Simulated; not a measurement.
# V_Na (0) in a 56-atom cell of Na2MoO4 (Fd-3m), part 2 of 2

Wanted: the geometry of V_Na at charge 0 in Na2MoO4 (Fd-3m), and the states that it brings. We take a cell of 56 host atoms with 1 Na taken out.

Plane-wave PAW DFT, PBEsol; relaxation and single points of a defect supercell.

So far: Starting point; Relaxing the atoms, PBEsol.

## (3) Single point

Level of this step: plane-wave PAW DFT, PBEsol; single point of a neutral defect supercell on the structure relaxed with PBEsol.

Defect states can disperse in a cell of this size, so the energy is taken again at a 2×2×2 shifted mesh, on the relaxed structure. This run also reports how far each state near the gap is spread, and the spin density at the nuclei.

The sampling is now a 2×2×2 shifted mesh.

Input file q0_M1.point/input.yaml:

```yaml
crystal:
  checkpoint: "../q0_M1.relax.run"
  host: checkpoint
basis:
  ecutwfc: 420
  xc_grid: 2
hamiltonian:
  xc: pbesol
kpoints:
  mp_grid: { grid: [2, 2, 2], shift: [0.5, 0.5, 0.5] }
magnetization:
  spin_polarized: true
  initial_magnetization: 1
  spin_locking: { lock_magnetization: hard }
scf:
  occupations: { method: fermi_dirac, width: 0.01 }
  max_iter: 100
output:
  forces: true
  eigenvalues: true
  charged_corrections:
    epsilon: 2.94
    static_epsilon: 6.43
    defect_position: [0.375, 0.625, 0.875]
  eigenstates: { localisation: true }
  populations: true
  efg: {}
checkpoint:
  read: "../q0_M1.relax.run"
  write: "../q0_M1.point.run"
  compress: false
  write_wavefunctions: false
  write_every: 100000
```

The run is started by

```console
> dft run input.yaml --threads 4 --pin off --max-ram 7536MiB --backend cpu --events-out ev --progress --plain --runs-dir out
```

Numbers of over 12 decimals in the logs are rounded to 6 here.

Log:

```text
[...]
crystal.checkpoint: the structure is that of <dir>, a `relax` run, at its step 6: its result, under pbesol at a charge of 0 e; 55 atoms read, 0 with a starting moment; crystal.structure_sha256 for this input is
Mo: output.efg is read without spin–orbit coupling, which moves field gradients at and beside such atoms by some per cent and up to a factor of two; PAW files take it under magnetization.noncollinear and magnetization.spin_orbit
[...]
Crystal: 55 atoms, lattice volume = 750.032 Å³
Basis set: ecut = 420 eV, 14771 PW (Γ), exchange–correlation on 128×128×128 points (8 copies of the dense FFT grid, shifted against one another)
Bands: 275, of which v1, the nominal top of the filled ones, is band 220 counted from 1 (219 counted from 0)
Symmetry: 1 space group operations
[...]
k-points: 4 of 8 (time reversal used)
[...]
Stability of the state it starts from, as read at its close in the collinear treatment: not read negative (Ritz values of 1 − χ₀K, real part plus size of imaginary part, from 0.71 to 0.73, by its mixing steps under no symmetry); [...]
Starting moments: Σ|m| = 1 μB on 55 of 55 sites; this step starts from the density that it was given
[...]
iter 1 solved again at ethr=5.80e-6 eV; its pass at ethr=3.10e-3 eV (dr2=2.55e-2 eV) is discarded
SCF iter   1: F=—  HF=-79294.599591 eV  |F-HF|=—  |Δ(HF+E_count)|=         —  Δρ=2.08e-3 (↑2.19e-5 ↓2.08e-3)  dr2=2.44e-2  dr2_m=7.47e-3  M=1.000 μB ∫|m|=1.209 μB  β_m=0.30  ethr=5.80e-6  ⟨swp⟩=4.0  Hψ=12450  notcnv=0
[...]
spin=Collinear: Kerker preconditioning applied to the charge; magnetization (m = ρ↑ − ρ↓) channel mixes plain (no charge-response kernel on spin).
SCF iter   2: F=—  HF=-79294.598579 eV  |F-HF|=—  |Δ(HF+E_count)|=   1.01e-3  Δρ=1.21e-3 (↑3.26e-4 ↓1.21e-3)  dr2=5.29e-3  dr2_m=3.13e-3  M=1.000 μB ∫|m|=1.207 μB  β_m=0.43  ethr=5.55e-6  ⟨swp⟩=2.0  Hψ=2528  notcnv=0
[...]
SCF iter  21: F=-79294.600520 eV  HF=-79294.600520 eV  |F-HF|=1.35e-9  |Δ(HF+E_count)|=  2.91e-11  Δρ=2.80e-7 (↑1.81e-7 ↓2.80e-7)  dr2=3.39e-9  dr2_m=1.25e-10  M=1.000 μB ∫|m|=1.205 μB  ethr=1.54e-12  ⟨swp⟩=2.0  Hψ=3419  notcnv=0
SCF 1 converged in 21 iterations: F = -79294.600520 eV  dr2 = 3.39e-9
[...]
SCF converged after 21 iterations
[...]
Magnetization: 1.0000 μB (220.0000 up, 219.0000 down)
Absolute magnetization: 1.2051 μB (∫|ρ↑−ρ↓|, with the PAW one-centre terms)
[...]
Per-site moments (μB) at R_I (Å): [(3.631147112383633e-5, 0.981059), (1.7527767736292925e-5, 0.962808), (4.417486705074331e-5, 0.981080), [... 52 left out ...]
Free energy (F): -79294.600520 eV
[...]
Internal energy: -79294.584643 eV  (E = F + TS)
E sigma→0 (E₀):  -79294.592581 eV
Entropy (-TS):   -0.015877 eV (-0.289 meV/atom)
Fermi energy:    3.915846 (↑ 6.134242, ↓ 3.915846) eV
[...]
--- Forces (eV/Å), atoms counted from 1 ---
  atom   1  Na     0.00609540     0.00801929     0.00069606
  atom   2  Na    -0.00053465     0.00313089    -0.00140785
  [... 1 atom left out ...]
  atom   4  Na    -0.00125116    -0.00482786     0.00426228
  [... 2 atoms left out ...]
  atom   7  Na    -0.00796379    -0.00065785    -0.00132674
  [... 1 atom left out ...]
  atom   9  Na    -0.01022206     0.00209270     0.00052062
  [... 14 atoms left out ...]
  atom  24  O     -0.00236354    -0.00626130    -0.01872974
  [... 4 atoms left out ...]
  atom  29  O     -0.01490252    -0.00777261     0.00945577
  [... 3 atoms left out ...]
  atom  33  O     -0.02463334    -0.00374560    -0.00811240
  [... 9 atoms left out ...]
  atom  43  O      0.00405933    -0.01455450     0.01983920
  [... 5 atoms left out ...]
  atom  49  O      0.01329919     0.01612180     0.03222152
  [... 3 atoms left out ...]
  atom  53  O     -0.00906906     0.03462712     0.02126654
  [... 2 atoms left out ...]
  max |Σ_I F_I| component: 1.22e-5 eV/Å
--- PAW observables at the nuclei: V_zz in 10²¹ V/m², potentials from the cell's mean, atoms counted from 1 ---
  [... 2 lines on atoms farther from the defect left out ...]
  atom   2  Na V_zz =    +0.988789   η = 0.1965   by run symmetry: allowed
            electrostatic potential = -978.652991 V   contact ρ = 5875.985088 e/Å³   contact ρ_s (e/Å³): all electrons -0.007535, valence -0.007128
  [... 2 lines on atoms farther from the defect left out ...]
  atom   4  Na V_zz =    +0.989450   η = 0.1986   by run symmetry: allowed
[...]
atom   7  Na V_zz =    +0.991582   η = 0.1855   by run symmetry: allowed
[...]
atom   9  Na V_zz =    +1.002885   η = 0.1944   by run symmetry: allowed
[...]
atom  24  O  V_zz =    -1.433192   η = 0.1879   by run symmetry: allowed
[...]
atom  29  O  V_zz =    -1.437605   η = 0.2022   by run symmetry: allowed
[...]
atom  33  O  V_zz =    -1.616163   η = 0.1672   by run symmetry: allowed
[...]
atom  43  O  V_zz =    -1.537640   η = 0.1872   by run symmetry: allowed
[...]
atom  49  O  V_zz =    -1.474923   η = 0.1360   by run symmetry: allowed
[...]
atom  53  O  V_zz =    -1.558701   η = 0.0924   by run symmetry: allowed
[...]
--- Band table (eV; the first three rows and the last of 8) ---
[...]
[... further k-points left out ...]
--- Löwdin populations: 55 sites ---
  site symbol       q [e]    m [muB]
     0     Na      8.2555    -0.0006
     1     Na      8.2524    -0.0008
  [... 1 atom left out ...]
     3     Na      8.2525    -0.0008
  [... 2 atoms left out ...]
     6     Na      8.2528    -0.0008
  [... 1 atom left out ...]
     8     Na      8.2527    -0.0009
  [... 14 atoms left out ...]
    23      O      6.6180     0.0671
  [... 4 atoms left out ...]
    28      O      6.6185     0.0643
  [... 3 atoms left out ...]
    32      O      6.6157     0.0705
  [... 9 atoms left out ...]
    42      O      6.6162     0.0656
  [... 5 atoms left out ...]
    48      O      6.6179     0.0697
  [... 3 atoms left out ...]
    52      O      6.6182     0.0715
  [... 2 atoms left out ...]
  spilling = 0.004691 (of n_electrons = 439.000000)
```

Run time: 3.1 min. Hardware: 4 threads of Arm Neoverse V1, shared host; peak memory 4.2 GiB; 12 min of CPU time.

Under PBEsol at a 2×2×2 shifted mesh the largest force component on this structure is 0.12 eV/Å, so it isn't at rest in these settings.

From eigenstates.tsv, first k-point; energies on the run's zero. The participation number counts the atoms that a state is spread over, of 55; bands count from 0.

| spin | band | energy (eV) | occupation | participation | largest share on | share |
| --- | --- | --- | --- | --- | --- | --- |
| down | 214 | 3.846 | 1.00 | 19.0 | O46 | 0.12 |
| down | 215 | 3.862 | 0.99 | 21.4 | O24 | 0.10 |
| down | 216 | 3.871 | 0.99 | 26.8 | O33 | 0.08 |
| down | 217 | 3.885 | 0.96 | 31.5 | O26 | 0.06 |
| down | 218 | 3.915 | 0.52 | 24.1 | O29 | 0.08 |
| down | 219 | 3.920 | 0.39 | 23.5 | O53 | 0.09 |
| down | 220 | 8.439 | 0.00 | 10.8 | Mo16 | 0.19 |
| down | 221 | 8.444 | 0.00 | 14.5 | Mo16 | 0.16 |
| down | 222 | 8.447 | 0.00 | 16.3 | Mo18 | 0.14 |
| down | 223 | 8.461 | 0.00 | 17.7 | Mo21 | 0.11 |
| down | 224 | 8.468 | 0.00 | 22.1 | Mo17 | 0.08 |
| up | 214 | 3.790 | 1.00 | 26.4 | O26 | 0.07 |
| up | 215 | 3.793 | 1.00 | 23.8 | O46 | 0.09 |
| up | 216 | 3.799 | 1.00 | 28.2 | O32 | 0.06 |
| up | 217 | 3.826 | 1.00 | 28.9 | O53 | 0.06 |
| up | 218 | 3.828 | 1.00 | 27.7 | O29 | 0.07 |
| up | 219 | 3.843 | 1.00 | 30.5 | O26 | 0.06 |
| up | 220 | 8.428 | 0.00 | 11.0 | Mo16 | 0.19 |
| up | 221 | 8.432 | 0.00 | 13.7 | Mo16 | 0.16 |
| up | 222 | 8.438 | 0.00 | 14.5 | Mo20 | 0.15 |
| up | 223 | 8.449 | 0.00 | 16.8 | Mo21 | 0.12 |
| up | 224 | 8.453 | 0.00 | 22.0 | Mo19 | 0.08 |

Valence electrons by atom (Löwdin), nearest atoms first, with the excess over far atoms of the same element, which can also hold differences between inequivalent host sites (the log counts sites from 0):

```csv
atom,distance from the centre (Å),electrons,excess
O33,2.51,6.616,-0.078
O24,2.51,6.618,-0.076
O53,2.51,6.618,-0.075
O49,2.51,6.618,-0.076
O29,2.51,6.618,-0.075
O43,2.51,6.616,-0.077
Na2,3.07,8.252,-0.004
Na4,3.08,8.252,-0.004
```

The largest moments in the atoms' spheres: O53 0.05, O33 0.05, O49 0.05, O24 0.05, O43 0.05, O29 0.05 μB.

Isotropic hyperfine couplings from the contact spin densities (Fermi contact term with core polarisation, no dipolar part), the largest:

| atom | isotope | distance from the centre (Å) | contact spin density (e/Å³) | A (MHz) |
| --- | --- | --- | --- | --- |
| Mo17 | 95Mo | 3.86 | -0.0724 | 3.1 |
| Mo23 | 95Mo | 3.86 | -0.0709 | 3.1 |
| Mo21 | 95Mo | 3.85 | -0.0704 | 3.1 |
| Mo19 | 95Mo | 3.85 | -0.0685 | 3.0 |
| Mo18 | 95Mo | 3.85 | -0.0680 | 3.0 |
| Mo20 | 95Mo | 3.85 | -0.0675 | 2.9 |
| Mo22 | 95Mo | 5.90 | -0.0444 | 1.9 |
| Mo16 | 95Mo | 5.90 | -0.0444 | 1.9 |
| Na9 | 23Na | 3.09 | -0.00844 | -1.5 |
| Na10 | 23Na | 3.09 | -0.00832 | -1.5 |

## (4) Results

| Property | Result |
| --- | --- |
| charge | 0 |
| total moment | 1.00 μB, locked in the input |
| energy gained in the first finished relaxation of this state as set up | 1.44 eV, from the randomly displaced start |
| largest displacement from the ideal sites | 0.15 Å |
| atoms nearest to the centre | O 2.51, O 2.51, O 2.51, O 2.51, O 2.51, O 2.51 Å |
| states at the filling edge | filled in part |
| largest moment in an atom's sphere | 0.05 μB on O53; 4 others come within a tenth of that |

At charge 0 the cell relaxes by 1.44 eV from its start (a figure that depends in part on that start) in its first finished relaxation; after the last one (PBEsol) atoms stand up to 0.15 Å from the ideal sites. place-levels (PBEsol) holds charge 0 at 1 μB, and puts (+1/0) at 0.00 eV (with band filling) and (0/−1) at 0.24 eV above the valence top, with a gap of 4.45 eV. The energy fell by 1.442 eV from the randomly displaced start; against the sites as typed, Na2 ends farthest off, by 0.15 Å, once the mean shift is taken out. Under PBEsol at a 2×2×2 shifted mesh, some levels at the filling edge are filled in part, under a smearing of 0.01 eV. Under PBEsol the spin or a carrier reads as spread out; as far as it is, those hyperfine couplings shrink as the cell grows and aren't those of a centre alone. Keep in mind: PBEsol makes the gap too small and tends to spread out bound carriers; force components of up to 0.12 eV/Å remain in a run at the final settings.

[Logs are printed without paths, hosts, clocks, repeated set-up lines and the standing remarks that a program may print on its own settings, such as how far it seeks lower states.]

[Hosts, paths, dates, database ids (printed as entryN), source tags and the programs' standing remarks are cut or masked in the printed files.]

[A defect's name tells the site on which it was built; relaxed atoms can leave that site.]

[For some hosts the program warned that the k-mesh of the response run may be too coarse for force constants and the static dielectric constant; such warnings are not shown here.]
